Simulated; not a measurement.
**Where Si_F puts its levels in the gap of LiF (Fm-3m)**

Wanted: the transition levels of a substitutional impurity in LiF (Fm-3m), from a cell of 54 host atoms with 1 F taken out and 1 Si put in.

Method: place-levels on PBEsol runs: charge-transition levels and formation energies with image-charge correction and potential alignment at the atomic sites; PAW set soft_1.

In doubt: warnings of the run leave room for a lower electronic state (in some of the runs), so energies may not be the lowest and differences between runs may mislead.

**1. Starting point**

The cell holds 54 atoms: 27 Li, 26 F and 1 Si. Its edges and angles: a = 8.499 Å, b = 8.499 Å, c = 8.499 Å, α = 60.0°, β = 60.0°, γ = 60.0°. It derives from LiF (space group Fm-3m). Nearest the centre at fractional (0.500, 0.500, 0.500): Si28 at 0.00 Å, Li29 at 2.00 Å, Li35 at 2.00 Å, Li51 at 2.00 Å, Li47 at 2.00 Å, Li45 at 2.00 Å, Li33 at 2.00 Å, F12 at 2.83 Å.

Known beforehand: the electronic dielectric constant, 2.09, and the static one, 9.46, from a response run on this crystal (DFPT, PBEsol) at that run's own cell.

The cell's shortest repeat is 8.5 Å.

**2. The runs of each charge state**

A transition level is the Fermi level at which two charge states cost the same, so each charge needs its own total energy, at its own relaxed structure.

Each atom starts 0.05 Å or so off its site in a random direction: a symmetric start keeps its symmetry, and would miss off-centre moves and Jahn–Teller distortions. Forces are taken at one point at (¼, ¼, ¼). The cell holds 2 electrons more than the neutral one, with a uniform background that keeps it neutral on the whole. The electron count is odd, so at least one spin is unpaired; this run locks the moment at 1 μB.

The sampling was tested on the host first: at the k-points planned (1x1x1 shifted 0.25 0.25 0.25) its energy lies 0.006 eV an atom from the dense-mesh value, under the bound of 0.02 eV set for this test; that bounds the host's error, not the defect's.

One of the inputs; charge, spin and start change from state to state.

Input file qm2_M1.relax/input.yaml:

```yaml
crystal:
  lattice:
    - [0.0, 6.00988155, 6.00988155]
    - [6.00988155, 0.0, 6.00988155]
    - [6.00988155, 6.00988155, 0.0]
  atoms:
    - { symbol: Li, position: [0.0, 0.0, 0.0] }
    - { symbol: F, position: [0.16666667, 0.16666667, 0.16666667] }
[... 7 atom lines left out ...]
    - { symbol: F, position: [0.16666667, 0.5, 0.5] }
[... 1 atom line left out ...]
    - { symbol: F, position: [0.16666667, 0.5, 0.83333333] }
[... 3 atom lines left out ...]
    - { symbol: F, position: [0.16666667, 0.83333333, 0.5] }
    - { symbol: Li, position: [0.0, 0.66666667, 0.66666667] }
[... 4 atom lines left out ...]
    - { symbol: F, position: [0.5, 0.16666667, 0.5] }
[... 1 atom line left out ...]
    - { symbol: F, position: [0.5, 0.16666667, 0.83333333] }
[... 1 atom line left out ...]
    - { symbol: F, position: [0.5, 0.5, 0.16666667] }
[... 1 atom line left out ...]
    - { symbol: Si, position: [0.5, 0.5, 0.5] }
    - { symbol: Li, position: [0.33333333, 0.33333333, 0.66666667] }
    - { symbol: F, position: [0.5, 0.5, 0.83333333] }
[... 1 atom line left out ...]
    - { symbol: F, position: [0.5, 0.83333333, 0.16666667] }
    - { symbol: Li, position: [0.33333333, 0.66666667, 0.33333333] }
    - { symbol: F, position: [0.5, 0.83333333, 0.5] }
    - { symbol: Li, position: [0.33333333, 0.66666667, 0.66666667] }
[... 4 atom lines left out ...]
    - { symbol: F, position: [0.83333333, 0.16666667, 0.5] }
[... 3 atom lines left out ...]
    - { symbol: F, position: [0.83333333, 0.5, 0.16666667] }
    - { symbol: Li, position: [0.66666667, 0.33333333, 0.33333333] }
    - { symbol: F, position: [0.83333333, 0.5, 0.5] }
    - { symbol: Li, position: [0.66666667, 0.33333333, 0.66666667] }
[... 3 atom lines left out ...]
    - { symbol: Li, position: [0.66666667, 0.66666667, 0.33333333] }
[... 2 atom lines left out ...]
    - { symbol: F, position: [0.83333333, 0.83333333, 0.83333333] }
  host:
    repeats: [3, 3, 3]
    atoms:
      - { symbol: Li, position: [0.0, 0.0, 0.0] }
      - { symbol: F, position: [0.5, 0.5, 0.5] }
total_charge: -2
basis:
  ecutwfc: 420
  xc_grid: 2
hamiltonian:
  xc: pbesol
  pseudopotentials: { kind: paw, paw: { folder: soft_1 }, xc_functional: pbe }
kpoints:
  mp_grid: { grid: [1, 1, 1], shift: [0.25, 0.25, 0.25] }
magnetization:
  spin_polarized: true
  initial_magnetization: 1
  spin_locking: { lock_magnetization: hard }
scf:
  occupations: { method: fixed }
  max_iter: 60
output:
  forces: true
  charged_corrections:
    epsilon: 2.09
    static_epsilon: 9.46
    defect_position: [0.5, 0.5, 0.5]
relax:
  f_tol: 0.02
  max_steps: 80
  random_displacement: { amplitude: 0.05, seed: 4989 }
checkpoint:
  write: "../qm2_M1.relax.run"
  compress: false
  write_wavefunctions: true
  write_every: 100000
```

On the command line:

```sh
$ dft run input.yaml --threads 4 --pin off --max-ram 7536MiB --backend cpu --events-out ev --progress --plain --runs-dir out
```

Defect states can disperse in a cell of this size, so the energy is taken again at a 2×2×2 shifted mesh, on the relaxed structure.

The run of this state that the levels use, under PBEsol:

Input file qm2_M1.point/input.yaml:

```yaml
crystal:
  checkpoint: "../qm2_M1.relax.run"
  host: checkpoint
total_charge: -2
basis:
  ecutwfc: 420
  xc_grid: 2
hamiltonian:
  xc: pbesol
  pseudopotentials: { kind: paw, paw: { folder: soft_1 }, xc_functional: pbe }
kpoints:
  mp_grid: { grid: [2, 2, 2], shift: [0.5, 0.5, 0.5] }
magnetization:
  spin_polarized: true
  initial_magnetization: 1
  spin_locking: { lock_magnetization: hard }
scf:
  occupations: { method: fermi_dirac, width: 0.01 }
  max_iter: 60
output:
  forces: true
  eigenvalues: true
  charged_corrections:
    epsilon: 2.09
    static_epsilon: 9.46
    defect_position: [0.5, 0.5, 0.5]
  eigenstates: { localisation: true }
  populations: true
  efg: {}
checkpoint:
  read: "../qm2_M1.relax.run"
  write: "../qm2_M1.point.run"
  compress: false
  write_wavefunctions: false
  write_every: 100000
```

Relaxations under PBEsol at one point at (¼, ¼, ¼); times on 4 threads of Arm Neoverse V1, shared host:

```csv
charge,moment (μB),occupations,outcome,steps,largest displacement against the far atoms (Å),time
−2,1,fixed,converged,19,0.67,2.8 min
−1,0,fixed,not converged,-,-,14 s
−1,0,fermi-dirac,converged,10,0.33,60 s
−1,2,fixed,converged,9,0.32,79 s
0,1,fixed,converged,9,0.29,3.8 min
0,3,fixed,converged,5,0.29,38 s
+1,0,fixed,not converged,-,-,13 s
+1,0,fermi-dirac,converged,21,1.42,90 s
+1,2,fixed,converged,19,0.65,2.5 min
```

Single points under PBEsol at a 2×2×2 shifted mesh; times on 4 threads of Arm Neoverse V1, shared host:

```csv
charge,moment (μB),occupations,outcome,time
−2,1,fermi-dirac,converged,66 s
−1,0,fermi-dirac,converged,32 s
−1,2,fermi-dirac,converged,66 s
0,1,fermi-dirac,converged,91 s
0,3,fermi-dirac,converged,67 s
+1,0,fermi-dirac,converged,29 s
+1,2,fermi-dirac,converged,65 s
```

Distances (Å) from Si28 to the nearest atoms after relaxation with PBEsol:

```csv
charge,moment (μB),1.,2.,3.,4.,5.,6.
−2,1,Li 2.19,Li 2.20,Li 2.26,Li 2.26,Li 2.32,Li 2.33
−1,0,Li 2.25,Li 2.25,Li 2.25,Li 2.25,Li 2.26,Li 2.26
−1,2,Li 2.24,Li 2.25,Li 2.25,Li 2.25,Li 2.25,Li 2.26
0,1,Li 2.29,Li 2.29,Li 2.29,Li 2.29,Li 2.29,Li 2.30
0,3,Li 2.29,Li 2.29,Li 2.29,Li 2.29,Li 2.29,Li 2.30
+1,0,F 1.87,F 1.87,Li 2.20,Li 2.40,Li 2.40,F 2.70
+1,2,F 1.85,Li 2.26,Li 2.26,Li 2.30,Li 2.42,Li 2.51
```

**3. Levels against the band edges, PBEsol**

A charged cell interacts with its images and the background, and its potential has another zero than the host's. place-levels removes the first by a point-charge model, screened by the static dielectric constant since the ions have relaxed around the charge, and the second by comparing potentials at atoms far from the defect.

The host is a run of the defect-free crystal in the same cutoffs, grids and k-points, so that basis and sampling errors cancel in part in the differences. The host is run in a cell of 2 atoms on a matching mesh. Its band edges are searched through the zone by a band path, so the gap is smaller than, or equal to, that on the mesh. Chemical potentials are energies per atom of F (F2 molecule) and Si (diamond), run with the same functional and cutoff.

Input file levels.point.yaml:

```yaml
host:
  run: host.point.run
states: [qm2_M1.point.run, qm1.point.run, qm1_M2.point.run, q0_M1.point.run, q0_M3.point.run, qp1.point.run, qp1_M2.point.run]
geometry_from:
  qm2_M1.point.run: qm2_M1.relax.run
  qm1.point.run: qm1.relax_smeared.run
  qm1_M2.point.run: qm1_M2.relax.run
  q0_M1.point.run: q0_M1.relax.run
  q0_M3.point.run: q0_M3.relax.run
  qp1.point.run: qp1.relax_smeared.run
  qp1_M2.point.run: qp1_M2.relax.run
chemical_potentials:
  F:
    energy: -797.650638
    dataset: "<sha256 of the dataset>"
  Si:
    energy: -621.49341
    dataset: <sha256 of the dataset>
epsilon: 2.09
static_epsilon: 9.46
vertical:
  - { from: qm2_M1.point.run, to: qm2_M1.point_neutral.run }
  - { from: qm1.point.run, to: qm1.point_neutral.run }
  - { from: qm1_M2.point.run, to: qm1_M2.point_neutral.run }
  - { from: qp1.point.run, to: qp1.point_neutral.run }
  - { from: qp1_M2.point.run, to: qp1_M2.point_neutral.run }
```

On the command line:

```sh
$ dft place-levels levels.point.yaml -- --threads 4 --pin off --max-ram 7536MiB
```

Numbers of over 12 decimals in the logs are rounded to 6 here.

What it wrote:

```text
[... repeated set-up lines and file paths are left out, and long positions are rounded to six places ...]
(+1/0) 5.145 eV above the valence edge, 3.913 eV under the conduction edge
(0/-1) 6.870 eV above the valence edge, 2.187 eV under the conduction edge
(-1/-2) 7.632 eV above the valence edge, 1.426 eV under the conduction edge
formation energy of charge +1: +7.622 eV with the Fermi level at the valence edge
formation energy of charge 0: +12.766 eV with the Fermi level at the valence edge
formation energy of charge -1: +19.637 eV with the Fermi level at the valence edge
formation energy of charge -2: +27.268 eV with the Fermi level at the valence edge
vertical -2 to 0: no energy, since no alignment is typed
  the change from vertical[0].from (qm2_M1.point.run) to vertical[0].to (qm2_M1.point_neutral.run): by its potential at epsilon 2.09 it stands at 0.505 0.448 0.497, with an rms radius of about 1.6 Å (0.9 1.0 0.8 Å across the planes of the cell's vectors); [...]
vertical -1 to 0: no energy, since no alignment is typed
  the change from vertical[1].from (qm1.point.run) to vertical[1].to (qm1.point_neutral.run): by its potential at epsilon 2.09 it stands at 0.498 0.503 0.499, with an rms radius of about 1.4 Å (0.9 0.8 0.8 Å across the planes of the cell's vectors); [...]
vertical -1 to 0: no energy, since no alignment is typed
  the change from vertical[2].from (qm1_M2.point.run) to vertical[2].to (qm1_M2.point_neutral.run): by its potential at epsilon 2.09 it stands at 0.502 0.498 0.497, with an rms radius of about 1.4 Å (0.7 0.7 0.9 Å across the planes of the cell's vectors); [...]
vertical +1 to 0: no energy, since no alignment is typed
  the change from vertical[3].from (qp1.point.run) to vertical[3].to (qp1.point_neutral.run): by its potential at epsilon 2.09 it stands at 0.409 0.593 0.410, with an rms radius of about 2.1 Å (1.3 0.9 1.3 Å across the planes of the cell's vectors); [...]
vertical +1 to 0: no energy, since no alignment is typed
  the change from vertical[4].from (qp1_M2.point.run) to vertical[4].to (qp1_M2.point_neutral.run): by its potential at epsilon 2.09 it stands at 0.448 0.539 0.507, with an rms radius of about 1.5 Å (0.7 0.6 1.1 Å across the planes of the cell's vectors); [...]
  edges by pbesol, gap 9.057 eV; the host is sampled to repeats of 17.00 Å
  the defect's cells are sampled to repeats of 17.00 Å, like sampling
  charge +1: -26994.3719 eV with its correction of +0.473 eV, at epsilon 9.46, aligned at sites: +0.1832 eV, mean over 21 atomic sites at or beyond 4.25 Å from the defect at [0.5000, 0.5000, 0.5000], with -0.000000 for the charge's moments and without [...]
  charge 0: +0.000 eV for its dipole among its images, +0.000 omitted
  charge -1: -26980.3636 eV with its correction of +0.037 eV, at epsilon 9.46, aligned at sites: +0.2535 eV, mean over 21 atomic sites at or beyond 4.25 Å from the defect at [0.5000, 0.5000, 0.5000], with +0.000000 for the charge's moments and without [...]
  charge -2: -26971.7353 eV with its correction of +0.620 eV, at epsilon 9.46, aligned at sites: +0.2705 eV, mean over 21 atomic sites at or beyond 4.25 Å from the defect at [0.5000, 0.5000, 0.5000], with -0.000000 for the charge's moments and without [...]
  charge +1: states[6] (qp1_M2.point.run) stands 0.269 eV higher, with a moment of 2.00 μB against 0.00
  charge 0: states[3] (q0_M1.point.run) stands 0.529 eV higher, with a moment of 1.00 μB against 3.00
  charge -1: states[1] (qm1.point.run) stands 0.556 eV higher, with a moment of 0.00 μB against 2.00
  states[1] (qm1.point.run): levels filled in part (TS 0.011 eV): its energy is of no whole electron's
  of states[5] (qp1.point.run): it parts from the run at its places by a charge that spreads by about 1.3 Å along one vector (1.2 Å or more is wide), by its potential at epsilon 2.09, taken for that of held ions (one typed too small widens it), where the cell [...]
  of states[4] (q0_M3.point.run): its alignment with the host at atomic sites is doubtful: the cell is too small to show whether the defect's potential has decayed: take a larger one
  of states[2] (qm1_M2.point.run): its alignment with the host at atomic sites is doubtful: the cell is too small to show whether the defect's potential has decayed: take a larger one
  of states[0] (qm2_M1.point.run): it parts from the run that its charge is read beside by 2 carriers, of which the mean alone is read, by its potential at epsilon 2.09, taken for that of held ions (one typed too small widens it): that is narrow, but one of [...]
  of states[6] (qp1_M2.point.run): its alignment with the host at atomic sites is doubtful: the cell is too small to show whether the defect's potential has decayed: take a larger one; [...]
  of states[3] (q0_M1.point.run): its alignment with the host at atomic sites is doubtful: the cell is too small to show whether the defect's potential has decayed: take a larger one; of the run under geometry_from: earlier_solves_read_negative
  of states[1] (qm1.point.run): its alignment with the host at atomic sites is doubtful: the cell is too small to show whether the defect's potential has decayed: take a larger one
  of vertical[0].from (qm2_M1.point.run): it parts from the run that its charge is read beside by 2 carriers, of which the mean alone is read, by its potential at epsilon 2.09, taken for that of held ions (one typed too small widens it): that is narrow, but [...]
  of vertical[0].to (qm2_M1.point_neutral.run): it set out from the moments of a save, which an earlier run chose (saved_moments_taken)
  vertical[1].from (qm1.point.run): levels filled in part (TS 0.011 eV): its energy is of no whole electron's
  of vertical[2].to (qm1_M2.point_neutral.run): it set out from the moments of a save, which an earlier run chose (saved_moments_taken)
  of vertical[3].from (qp1.point.run): it parts from the run at its places by a charge that spreads by about 1.3 Å along one vector (1.2 Å or more is wide), by its potential at epsilon 2.09, taken for that of held ions (one typed too small widens it), where [...]
  of vertical[4].to (qp1_M2.point_neutral.run): it set out from the moments of a save, which an earlier run chose (saved_moments_taken)
```

The job ended after 0.75 s (4 threads of Arm Neoverse V1, shared host).

Levels between the charges placed, in eV above the valence top:

```csv
,gap (eV),(+1/0),(0/−1),(−1/−2)
PBEsol,9.06,5.14,6.87,7.63
```

Corrections by state:

```csv
charge,moment (μB),image terms and alignment (eV),band filling (eV),ε used,"over the lowest of its charge, as the program ranks them, band filling apart (eV)"
+1,0.0,0.473,-,9.46,0.000
0,3.0,0.000,-,-,0.000
−1,2.0,0.037,-,9.46,0.000
−2,1.0,0.620,-,9.46,0.000
+1,2.0,0.560,-,9.46,0.269
0,1.0,0.000,-,-,0.529
−1,0.0,0.032,-,9.46,0.556
```

The charged structures listed were also run neutral, and place-levels reads from each pair, by the potential or the spins, how wide the charge is by which they differ; that can be the carrier of either run.

```csv
charge,rms radius (Å),spread where it is widest against the cell (Å),wide from (Å),reading
+1,2.1,1.29,1.20,wide
−1,1.4,0.90,1.20,narrow
−2,1.6,1.01,1.20,narrow
```

The neutral runs of these pairs need not share the spin of the lowest neutral state, and very wide values only mean spread over the cell.

From the program's caveats on the states, each cut to its opening words:

- charge +1: it parts from the run at its places by a charge that spreads by about 1.3 Å along one vector (1.2 Å or more is wide), by its potential at epsilon 2.09, taken [...]
- charge +1, 0 (3 μB), −1 (2 μB), −2 (1 μB), +1 (2 μB), 0 (1 μB), −1: its alignment with the host at atomic sites is doubtful: the cell is too small to show whether the defect's potential has decayed: take a larger one
- charge +1: the far atoms show a dipole or second moment of the defect's charge, for which the correction takes or leaves out 1.316 eV: further moments aren't read, and [...]
- charge −2 (1 μB): it parts from the run that its charge is read beside by 2 carriers, of which the mean alone is read, by its potential at epsilon 2.09, taken for that of held [...]
- charge −2 (1 μB): the far atoms show a dipole or second moment of the defect's charge, for which the correction takes or leaves out 0.411 eV: further moments aren't read, and [...]
- charge +1 (2 μB): the far atoms show a dipole or second moment of the defect's charge, for which the correction takes or leaves out 0.297 eV: further moments aren't read, and [...]

The host's formation energy from the elements is -2.957 eV per atom; it sets how far the chemical potentials can move.

Limit set by the element alone; other compounds of these elements are not counted. Chemical potentials from the elements' reference states: F 0.00 eV, Li -5.91 eV, Si 0.00 eV. Formation energies (F-rich), with the Fermi level at the valence top and at the conduction bottom (gap 9.06 eV):

```csv
charge,at valence top (eV),at conduction bottom (eV),correction included (eV)
+1,7.62,16.68,0.47
0,12.77,12.77,0.00
−1,19.64,10.58,0.04
−2,27.27,9.15,0.62
```

Fermi level (eV), lowest formation energy (eV) and a bar from the least value:
```
     0.00       7.62 
     0.82       8.44 #####
     1.65       9.27 ##########
     2.47      10.09 ##############
     3.29      10.91 ###################
     4.11      11.74 ########################
     4.94      12.57 #############################
     5.77      12.77 ##############################
     6.59      12.77 ##############################
     7.41      12.22 ###########################
     8.23      10.80 ###################
     9.06       9.15 #########
```

Limit set by the element alone; other compounds of these elements are not counted. Chemical potentials from the elements' reference states: Li 0.00 eV, F -5.91 eV, Si 0.00 eV. Formation energies (Li-rich), with the Fermi level at the valence top and at the conduction bottom (gap 9.06 eV):

```csv
charge,at valence top (eV),at conduction bottom (eV),correction included (eV)
+1,1.71,10.77,0.47
0,6.85,6.85,0.00
−1,13.72,4.67,0.04
−2,21.35,3.24,0.62
```

(Fermi level (eV), lowest formation energy (eV)): (0.00, 1.71), (0.82, 2.53), (1.65, 3.35), (2.47, 4.18), (3.29, 5.00), (4.11, 5.82), (4.94, 6.65), (5.77, 6.85), (6.59, 6.85), (7.41, 6.31), (8.23, 4.89), (9.06, 3.24)

**4. Outcome**

| Item | Value |
| --- | --- |
| gap of the host | 9.06 eV (PBEsol) |
| level (plus 1/0) | 5.14 eV above the valence top |
| level (0/minus 1) | 6.87 eV above the valence top |
| level (minus 1/minus 2) | 7.63 eV above the valence top |
| lowest of the charges placed, just above the valence top (0.02 eV) | +1 |
| lowest of the charges placed, just below the conduction bottom (0.02 eV) | −2 |
| lowest formation energy at mid-gap of the charges run, F-rich | 12.15 eV |
| lowest formation energy at mid-gap of the charges run, Li-rich | 6.24 eV |

In words: Of the charges placed (−2, −1, 0 and +1), the lowest changes at 5.14 eV (+1/0), 6.87 eV (0/−1) and 7.63 eV (−1/−2) above the valence top, in a gap of 9.06 eV. Charges above +1 and below −2 were not placed, so these runs say nothing of levels that involve them. States placed: +1 at 0 μB and 2 μB; 0 at 3 μB and 1 μB; −1 at 2 μB and 0 μB; −2 at 1 μB. Other spin states or structures, where not listed, weren't placed. At charge +1 the atom put in ends up to 1.3 Å from its starting place, so the name tells the start alone and the levels can join different sites. Si is taken at its element; compounds, which aren't counted here, bound the chemical potentials and would shift these formation energies. The program doubts the alignment of potentials for at least one state, a sign that the cell is small. Keep in mind: the images are only 8.5 Å apart; PBEsol makes the gap too small and tends to spread out bound carriers; where a gas molecule sets a chemical potential or the host's formation energy, its binding is uncorrected.

[Logs are printed without paths, hosts, clocks, repeated set-up lines and the standing remarks that a program may print on its own settings, such as how far it seeks lower states.]

[Hosts, paths, dates, database ids (printed as entryN), source tags and the programs' standing remarks are cut or masked in the printed files.]

[Where a table of states has a column of steps, it counts the stored structures, which are thinned; the runs took as many ionic steps or more.]

[A defect's name tells the site on which it was built; relaxed atoms can leave that site.]

[For some hosts the program warned that the k-mesh of the response run may be too coarse for force constants and the static dielectric constant; such warnings are not shown here.]
